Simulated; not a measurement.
# Lu_Li (+2) in a 54-atom cell of LiF (Fm-3m)

How does the lattice of LiF (Fm-3m) respond to Lu_Li at charge +2, and which states lie at the filling edge? The model is a cell of 54 host atoms with 1 Li taken out and 1 Lu put in.

Calculated with an electronic-structure code; plane-wave PAW DFT, PBEsol; relaxation and single points of a defect supercell at fixed charge in a uniform background.

## Step 1: The structure

The cell holds 54 atoms: 26 Li, 27 F and 1 Lu. Cell: a = 8.499 Å, b = 8.499 Å, c = 8.499 Å, α = 60.0°, β = 60.0°, γ = 60.0°. It derives from LiF (space group Fm-3m). Nearest the centre at fractional (0.667, 0.667, 0.333): Lu51 at 0.00 Å, F28 at 2.00 Å, F34 at 2.00 Å, F32 at 2.00 Å, F44 at 2.00 Å, F46 at 2.00 Å, F50 at 2.00 Å, Li13 at 2.83 Å. The cell carries charge +2.

As a file:

```xyz
54
Lattice="0.0000 6.0099 6.0099 6.0099 0.0000 6.0099 6.0099 6.0099 0.0000" Properties=species:S:1:pos:R:3 pbc="T T T"
Li    0.0000    0.0000    0.0000
F     2.0033    2.0033    2.0033
Li    2.0033    2.0033    0.0000
F     4.0066    4.0066    2.0033
Li    4.0066    4.0066    0.0000
F     6.0099    6.0099    2.0033
Li    2.0033    0.0000    2.0033
F     4.0066    2.0033    4.0066
Li    4.0066    2.0033    2.0033
F     6.0099    4.0066    4.0066
Li    6.0099    4.0066    2.0033
F     8.0132    6.0099    4.0066
Li    4.0066    0.0000    4.0066
F     6.0099    2.0033    6.0099
Li    6.0099    2.0033    4.0066
F     8.0132    4.0066    6.0099
Li    8.0132    4.0066    4.0066
F    10.0165    6.0099    6.0099
Li    0.0000    2.0033    2.0033
F     2.0033    4.0066    4.0066
Li    2.0033    4.0066    2.0033
F     4.0066    6.0099    4.0066
Li    4.0066    6.0099    2.0033
F     6.0099    8.0132    4.0066
Li    2.0033    2.0033    4.0066
F     4.0066    4.0066    6.0099
Li    4.0066    4.0066    4.0066
F     6.0099    6.0099    6.0099
Li    6.0099    6.0099    4.0066
F     8.0132    8.0132    6.0099
Li    4.0066    2.0033    6.0099
F     6.0099    4.0066    8.0132
Li    6.0099    4.0066    6.0099
F     8.0132    6.0099    8.0132
Li    8.0132    6.0099    6.0099
F    10.0165    8.0132    8.0132
Li    0.0000    4.0066    4.0066
F     2.0033    6.0099    6.0099
Li    2.0033    6.0099    4.0066
F     4.0066    8.0132    6.0099
Li    4.0066    8.0132    4.0066
F     6.0099   10.0165    6.0099
Li    2.0033    4.0066    6.0099
F     4.0066    6.0099    8.0132
Li    4.0066    6.0099    6.0099
F     6.0099    8.0132    8.0132
Li    6.0099    8.0132    6.0099
F     8.0132   10.0165    8.0132
Li    4.0066    4.0066    8.0132
F     6.0099    6.0099   10.0165
Lu    6.0099    6.0099    8.0132
F     8.0132    8.0132   10.0165
Li    8.0132    8.0132    8.0132
F    10.0165   10.0165   10.0165
```

The host's dielectric constants go in as inputs: 2.09 for the electrons alone, 9.46 with the ions, from a response run on this crystal (DFPT, PBEsol) at that run's own cell.

The cell's shortest repeat is 8.5 Å.

## Step 2: Relaxing the atoms, PBEsol

Random displacements of about 0.05 Å break the site symmetry at the start, so that the relaxation can reach a distorted minimum if there is one. Forces are taken at one point at (¼, ¼, ¼). The cell holds 2 electrons fewer than the neutral one, with a uniform background that keeps it neutral on the whole.

Contents of qp2.relax/input.yaml:

```yaml
crystal:
  lattice:
    - [0.0, 2.00329385, 2.00329385]
    - [2.00329385, 0.0, 2.00329385]
    - [2.00329385, 2.00329385, 0.0]
  atoms:
    - { symbol: Li, position: [0.0, 0.0, 0.0] }
    - { symbol: F, position: [0.5, 0.5, 0.5] }
  supercell: [3, 3, 3]
  defects: [{ substitution: { at: 50, symbol: Lu } }]
total_charge: 2
basis:
  ecutwfc: 420
  xc_grid: 2
hamiltonian:
  xc: pbesol
  pseudopotentials: { kind: paw, paw: { folder: soft_1 }, xc_functional: pbe }
kpoints:
  mp_grid: { grid: [1, 1, 1], shift: [0.25, 0.25, 0.25] }
scf:
  occupations: { method: fixed }
  max_iter: 60
output:
  forces: true
  charged_corrections: { epsilon: 2.09, static_epsilon: 9.46 }
relax:
  f_tol: 0.02
  max_steps: 80
  random_displacement: { amplitude: 0.05, seed: 60 }
checkpoint:
  write: "../qp2.relax.run"
  compress: false
  write_wavefunctions: true
  write_every: 100000
```

Run with:

```
$ dft run input.yaml --threads 4 --pin off --max-ram 7536MiB --backend cpu --events-out ev --progress --plain --runs-dir out
```

Numbers of over 12 decimals in the logs are rounded to 6 here.

The log of the run:

```text
[... repeated set-up lines and file paths are left out, and long positions are rounded to six places ...]
Engine: dft, aarch64-unknown-linux-gnu
Pseudopotentials: kind: paw
Pseudopotential: Li, paw, valence charge 3, recommended cutoff 420 eV (normal), soft_1/Li.paw
Pseudopotential: F, paw, valence charge 7, recommended cutoff 420 eV (normal), soft_1/F.paw
Pseudopotential: Lu, paw, valence charge 25, recommended cutoff 420 eV (normal), soft_1/Lu.paw
Functional definition: PBEsol
  exchange = pbesol_x
  correlation = pbesol_c
Crystal: 54 atoms, lattice volume = 434.138 Å³
Basis set: ecut = 420 eV, 8441 PW (Γ), exchange–correlation on 120×120×120 points (8 copies of the dense FFT grid, shifted against one another)
Bands: 199, of which v1, the nominal top of the filled ones, is band 145 counted from 1 (144 counted from 0)
Symmetry: 1 space group operations
k-points: 1
Non-local potential: Li, projectors of the file, l = 0: 3, l = 1: 2, l = 2: 1
Non-local potential: F, projectors of the file, l = 0: 2, l = 1: 2, l = 2: 1
Non-local potential: Lu, projectors of the file, l = 0: 3, l = 1: 2, l = 2: 2, l = 3: 3
PAW form: soft (Blöchl's): semilocal exchange-correlation on the pseudo side does not see the compensation charge
PAW frozen core: F, regenerated for the run's functional, and the local potential with it (the file was generated under x = pbe(κ = 0.804, μ = 0.219515), c = pbe(β = 0.066725))
PAW frozen core: Lu, regenerated for the run's functional, and the local potential with it (the file was generated under x = pbe(κ = 0.804, μ = 0.219515), c = pbe(β = 0.066725))
PAW one-centre angular grid: Li, 110 points (default); XC on 64 Gauss nodes
PAW one-centre angular grid: F, 110 points (default); XC on 64 Gauss nodes
PAW one-centre angular grid: Lu, 590 points (default); XC on 64 Gauss nodes
Initial density: superposition of atomic densities (chi_scale 0.1, normalization cell, long waves kept (reshape's long-wave potential 0.66 eV rms))
Initial wavefunctions: pseudopotential atomic-orbital guess
Functional: x = pbesol(κ = 0.804, μ = 0.123457), c = pbesol(β = 0.046)
SCF iter   1: F=—  HF=-41687.378616 eV  |F-HF|=—  |Δ(HF+E_count)|=         —  Δρ=3.00e-1  dr2=9.92e2  ethr=3.10e-3  ⟨swp⟩=3.0  Hψ=652  notcnv=0  defer=49
preconditioner: auto → Resta (q_TF=auto, 2.551 Å⁻¹)  ε∞=3.1  [insulator: Δε(μ)=0.045 eV  Ē_g=18.127 eV  n_scr=112 (ndim 8)  ℏωp=26.1 eV  f_vac=0.000  ε∞_Penn≈3.1]
SCF iter   2: F=—  HF=-41770.204980 eV  |F-HF|=—  |Δ(HF+E_count)|=    8.28e1  Δρ=7.72e-1  dr2=3.18e3  ethr=3.10e-3  ⟨swp⟩=6.0  Hψ=590  notcnv=0  defer=52  recentre
SCF iter   3: F=—  HF=-41631.706090 eV  |F-HF|=—  |Δ(HF+E_count)|=    1.38e2  Δρ=1.55e-1  dr2=9.26e1  ethr=3.10e-3  ⟨swp⟩=3.0  Hψ=479  notcnv=0  defer=51
SCF iter   4: F=—  HF=-41613.629374 eV  |F-HF|=—  |Δ(HF+E_count)|=    1.81e1  Δρ=1.12e-1  dr2=4.03e1  ethr=3.10e-3  ⟨swp⟩=3.0  Hψ=468  notcnv=0  defer=51
SCF iter   5: F=—  HF=-41600.263307 eV  |F-HF|=—  |Δ(HF+E_count)|=    1.34e1  Δρ=5.34e-2  dr2=9.16e0  ethr=3.10e-3  ⟨swp⟩=3.0  Hψ=447  notcnv=0  defer=50
SCF iter   6: F=—  HF=-41596.748195 eV  |F-HF|=—  |Δ(HF+E_count)|=    3.52e0  Δρ=6.48e-3  dr2=2.42e-1  ethr=3.10e-3  ⟨swp⟩=3.0  Hψ=359  notcnv=0  defer=51
SCF iter   7: F=—  HF=-41596.760516 eV  |F-HF|=—  |Δ(HF+E_count)|=   1.23e-2  Δρ=9.98e-3  dr2=3.13e-1  ethr=8.36e-5  ⟨swp⟩=4.0  Hψ=359  notcnv=0  defer=51
SCF iter   8: F=—  HF=-41596.690688 eV  |F-HF|=—  |Δ(HF+E_count)|=   6.98e-2  Δρ=4.64e-3  dr2=9.01e-2  ethr=8.36e-5  ⟨swp⟩=2.0  Hψ=355  notcnv=0  defer=51
SCF iter   9: F=—  HF=-41596.684358 eV  |F-HF|=—  |Δ(HF+E_count)|=   6.33e-3  Δρ=3.58e-3  dr2=5.61e-2  ethr=3.11e-5  ⟨swp⟩=2.0  Hψ=151  notcnv=0  defer=52
SCF iter  10: F=—  HF=-41596.665853 eV  |F-HF|=—  |Δ(HF+E_count)|=   1.85e-2  Δρ=8.71e-4  dr2=6.88e-3  ethr=1.93e-5  ⟨swp⟩=3.0  Hψ=299  notcnv=0  defer=52
SCF iter  11: F=—  HF=-41596.663589 eV  |F-HF|=—  |Δ(HF+E_count)|=   2.26e-3  Δρ=6.38e-4  dr2=3.23e-3  ethr=2.37e-6  ⟨swp⟩=2.0  Hψ=354  notcnv=0  defer=52
SCF iter  12: F=—  HF=-41596.662546 eV  |F-HF|=—  |Δ(HF+E_count)|=   1.04e-3  Δρ=4.73e-4  dr2=5.60e-4  ethr=1.12e-6  ⟨swp⟩=3.0  Hψ=298  notcnv=0  defer=52
SCF iter  13: F=—  HF=-41596.662331 eV  |F-HF|=—  |Δ(HF+E_count)|=   2.16e-4  Δρ=1.49e-4  dr2=5.67e-5  ethr=1.93e-7  ⟨swp⟩=2.0  Hψ=274  notcnv=0  defer=52
SCF iter  14: F=-41596.662306 eV  HF=-41596.662309 eV  |F-HF|=2.17e-6  |Δ(HF+E_count)|=   2.20e-5  Δρ=2.98e-5  dr2=2.60e-6  ethr=3.45e-9  ⟨swp⟩=3.0  Hψ=762  notcnv=0
SCF 1 converged in 14 iterations: F = -41596.662306 eV  dr2 = 2.60e-6
  greatest PAW one-centre occupation: 1.000 electrons in one spin orbital (limit 2), on the Li atom at site 32 (counted from 0), in its partial waves of l = 0
relax step   1: F+E_penalty+E_count = -41596.66230639 eV  Δ(F+E_penalty+E_count) = +0.000e0 eV  max|allowed force component| = 2.539e0 eV/Å  Δτ_max = 0.0000 Å  (14 SCF iters, dr2 threshold 1.00e-5 eV, accepted)
[... the SCF cycles and remarks between the steps are left out from here to the last step ...]
relax step   2: F+E_penalty+E_count = -41598.49058840 eV  Δ(F+E_penalty+E_count) = -1.828e0 eV  max|allowed force component| = 6.690e-1 eV/Å  Δτ_max = 0.1056 Å  (7 SCF iters, dr2 threshold 1.00e-4 eV, accepted)
relax step   3: F+E_penalty+E_count = -41599.00660823 eV  Δ(F+E_penalty+E_count) = -5.160e-1 eV  max|allowed force component| = 1.839e-1 eV/Å  Δτ_max = 0.0961 Å  (7 SCF iters, dr2 threshold 2.80e-5 eV, accepted)
relax step   4: F+E_penalty+E_count = -41599.05892644 eV  Δ(F+E_penalty+E_count) = -5.232e-2 eV  max|allowed force component| = 4.346e-2 eV/Å  Δτ_max = 0.0607 Å  (7 SCF iters, dr2 threshold 2.35e-6 eV, accepted)
SCF iter   1: F=—  HF=-41599.062235 eV  |F-HF|=—  |Δ(HF+E_count)|=         —  Δρ=1.65e-3  dr2=7.46e-3  ethr=1.29e-5  ⟨swp⟩=5.0  Hψ=349  notcnv=0  defer=51
SCF iter   2: F=—  HF=-41599.061033 eV  |F-HF|=—  |Δ(HF+E_count)|=   1.20e-3  Δρ=5.92e-4  dr2=1.04e-3  ethr=2.57e-6  ⟨swp⟩=2.0  Hψ=328  notcnv=0  defer=52
SCF iter   3: F=—  HF=-41599.061168 eV  |F-HF|=—  |Δ(HF+E_count)|=   1.35e-4  Δρ=2.56e-4  dr2=1.97e-4  ethr=3.58e-7  ⟨swp⟩=2.0  Hψ=297  notcnv=0  defer=50
SCF iter   4: F=—  HF=-41599.061229 eV  |F-HF|=—  |Δ(HF+E_count)|=   6.04e-5  Δρ=1.39e-4  dr2=4.74e-5  ethr=6.78e-8  ⟨swp⟩=2.0  Hψ=297  notcnv=0  defer=50
SCF iter   5: F=—  HF=-41599.061651 eV  |F-HF|=—  |Δ(HF+E_count)|=   4.23e-4  Δρ=2.37e-5  dr2=1.78e-6  ethr=1.64e-8  ⟨swp⟩=2.0  Hψ=294  notcnv=0  defer=50
SCF iter   6: F=—  HF=-41599.061652 eV  |F-HF|=—  |Δ(HF+E_count)|=   1.71e-7  Δρ=1.41e-5  dr2=6.54e-7  ethr=6.14e-10  ⟨swp⟩=3.0  Hψ=295  notcnv=0  defer=50
SCF iter   7: F=-41599.061652 eV  HF=-41599.061652 eV  |F-HF|=2.16e-8  |Δ(HF+E_count)|=   1.80e-7  Δρ=4.67e-6  dr2=5.16e-8  ethr=3.45e-11  ⟨swp⟩=3.0  Hψ=785  notcnv=0
SCF 5 converged in 7 iterations: F = -41599.061652 eV  dr2 = 5.16e-8
relax step   5: F+E_penalty+E_count = -41599.06165171 eV  Δ(F+E_penalty+E_count) = -2.725e-3 eV  max|allowed force component| = 4.216e-3 eV/Å  Δτ_max = 0.0116 Å  (7 SCF iters, accepted)
NSCF: frozen V_eff on 1 k-points
the band table was solved once a step of the walk had ended and its energy, with any forces and stress, was formed, with the checks that follow a solve (939 applications of the Hamiltonian). They found nothing against the state; [...]
SCF converged after 7 iterations
Free energy (F): -41599.061652 eV
Harris-Foulkes:  -41599.061652 eV  (|F-HF|=2.16e-8)
Internal energy: -41599.061652 eV  (E = F + TS)
E sigma→0 (E₀):  -41599.061652 eV
Fermi energy:    2.016666 eV
--- Per-component energies (eV) ---
  E_band       = -3037.186819
  E_kinetic    = 6216.945351
  E_local      = -25779.923361  (includes V_loc(G=0)·N_el)
  E_nonlocal   = 2544.796326
  E_hartree    = 9661.012687
  E_xc         = -2503.485579
  E_vxc        = -3219.654223  (∫ρ·V_xc dr)
  E_paw        = -13242.222345  (= ΣΔE_a)
  E_vpaw       = -2121.401097  (= ΣTr[D̂ρ^β])
  E_aug_tail   = 0.025659  (compensation charges beyond the density's cutoff)
  E_ewald      = -18498.548226
  E_core_change = 2.337836  (= ΣΔE_core)
  E_smearing   = -0.000000  (= −TS)
  E_closure    = 0.000000  (closes the sum)
  E_deformation_potential = 33.528853  (in the stress; not in F)
  Σ components = -41599.061652   (vs F -41599.061652, Δ=0.00e0)
--- Forces (eV/Å), atoms counted from 1 ---
  atom   1  Li    -0.00053181    -0.00027525    -0.00139284
  atom   2  F     -0.00184722    -0.00220675     0.00014460
  [... 25 atoms left out ...]
  atom  28  F      0.00078540     0.00056725    -0.00340513
  [... 3 atoms left out ...]
  atom  32  F      0.00131807    -0.00268478     0.00058751
  [... 1 atom left out ...]
  atom  34  F      0.00335066    -0.00018265     0.00004793
  atom  35  Li    -0.00064622    -0.00073742     0.00028327
  [... 8 atoms left out ...]
  atom  44  F     -0.00421666    -0.00005878     0.00038351
  [... 1 atom left out ...]
  atom  46  F     -0.00026498     0.00380391    -0.00055310
  atom  47  Li     0.00067450    -0.00044852     0.00020989
  [... 2 atoms left out ...]
  atom  50  F      0.00025102    -0.00067046     0.00357575
  atom  51  Lu    -0.00000781    -0.00131594    -0.00008486
  [... 1 atom left out ...]
  atom  53  Li    -0.00172528    -0.00089815     0.00022676
  [... 1 atom left out ...]
  max |Σ_I F_I| component: 4.89e-5 eV/Å
--- Charged-cell corrections in eV (Makov–Payne, q = +2.000 e, ε = 9.460) ---
  F (periodic)     = -41599.061652  (uncorrected; the corrections below are reported, never added to it)
  E_corr1          = +1.161237  (monopole, q²α_M/2εL)
  F Makov-Payne    = -41597.900414  (F + E_corr1; no measured alignment; for a localised charge, not one spread in a band: unchecked)
  no potential alignment in this run, which stands beside a crystal: run the host's input off dft write-host-input, and read the two finished runs by dft place-levels (neither reads a slab, a wire or a sheet, whose cell leaves a vacuum)
--- Band table (eV) ---
  k-point 0: bands = ["-49.9901", "-38.1608", "-38.1475", "-38.1457", [... 191 left out ...] "18.8302", "18.9480", "19.0438", "19.0442"]
--- Relaxed structure (5 steps of the walk, 5 accepted, 0 SCFs on fresh bases) ---
  F+E_penalty+E_count = -41599.06165171 eV   max|allowed force component| = 4.216e-3 eV/Å
  atoms:
    - { symbol: Li, position: [0.005681, 0.004619, -0.004478] }
    - { symbol: F, position: [0.167224, 0.166155, 0.166259] }
    [... 25 atoms left out ...]
    - { symbol: F, position: [0.493449, 0.492320, 0.508033] }
    [... 3 atoms left out ...]
    - { symbol: F, position: [0.493479, 0.840189, 0.160147] }
    [... 1 atom left out ...]
    - { symbol: F, position: [0.493130, 0.839944, 0.507811] }
    - { symbol: Li, position: [0.313670, 0.666138, 0.687584] }
    [... 8 atoms left out ...]
    - { symbol: F, position: [0.841251, 0.492376, 0.160231] }
    [... 1 atom left out ...]
    - { symbol: F, position: [0.841030, 0.492047, 0.507748] }
    - { symbol: Li, position: [0.667264, 0.312545, 0.687511] }
    [... 2 atoms left out ...]
    - { symbol: F, position: [0.841028, 0.839876, 0.159900] }
    - { symbol: Lu, position: [0.667168, 0.666159, 0.334042] }
    [... 1 atom left out ...]
    - { symbol: Li, position: [0.667185, 0.666187, 0.687690] }
    [... 1 atom left out ...]
```

Wall time 28 s (4 threads of Arm Neoverse V1, shared host); peak memory 0.87 GiB; 1.7 min of CPU time.

Relaxation path:

| step | energy less that of the first step (eV) | largest force component (eV/Å) |
| --- | --- | --- |
| 1 | 0.0000 | 2.5388 |
| 2 | -1.8283 | 0.6690 |
| 3 | -2.3443 | 0.1839 |
| 4 | -2.3966 | 0.0435 |
| 5 | -2.3993 | 0.0042 |

The atoms that moved most (Å, from the sites as typed, ahead of the random displacement, the mean shift of all atoms taken out):

| atom | dx | dy | dz | length |
| --- | --- | --- | --- | --- |
| Li53 | 0.123 | 0.122 | 0.000 | 0.173 |
| Li39 | 0.122 | 0.000 | 0.122 | 0.173 |
| Li49 | -0.123 | -0.122 | 0.000 | 0.173 |
| Li33 | 0.000 | -0.122 | -0.122 | 0.173 |
| Li45 | -0.122 | 0.000 | -0.122 | 0.173 |
| Li21 | 0.122 | -0.122 | 0.000 | 0.172 |
| Li15 | 0.000 | 0.122 | 0.122 | 0.172 |
| Li9 | -0.121 | 0.122 | 0.000 | 0.172 |

The largest force component ends at 0.0042 eV/Å, within the tolerance of 0.02 eV/Å. The energy fell by 2.40 eV, counted from the randomly displaced start.

Neighbours of Lu51 at the end:

| atom | distance (Å) |
| --- | --- |
| F34 | 2.089 |
| F28 | 2.089 |
| F46 | 2.089 |
| F50 | 2.089 |
| F32 | 2.089 |
| F44 | 2.089 |
| Li35 | 3.005 |
| Li47 | 3.005 |
| Li37 | 3.005 |
| Li13 | 3.005 |
| Li21 | 3.005 |
| Li9 | 3.005 |
| Li15 | 3.006 |
| Li33 | 3.006 |
| Li39 | 3.006 |
| Li45 | 3.006 |

[end of part 1 of 2]

[Logs are printed without paths, hosts, clocks, repeated set-up lines and the standing remarks that a program may print on its own settings, such as how far it seeks lower states.]

[Hosts, paths, dates, database ids (printed as entryN), source tags and the programs' standing remarks are cut or masked in the printed files.]

[A defect's name tells the site on which it was built; relaxed atoms can leave that site.]

[For some hosts the program warned that the k-mesh of the response run may be too coarse for force constants and the static dielectric constant; such warnings are not shown here.]
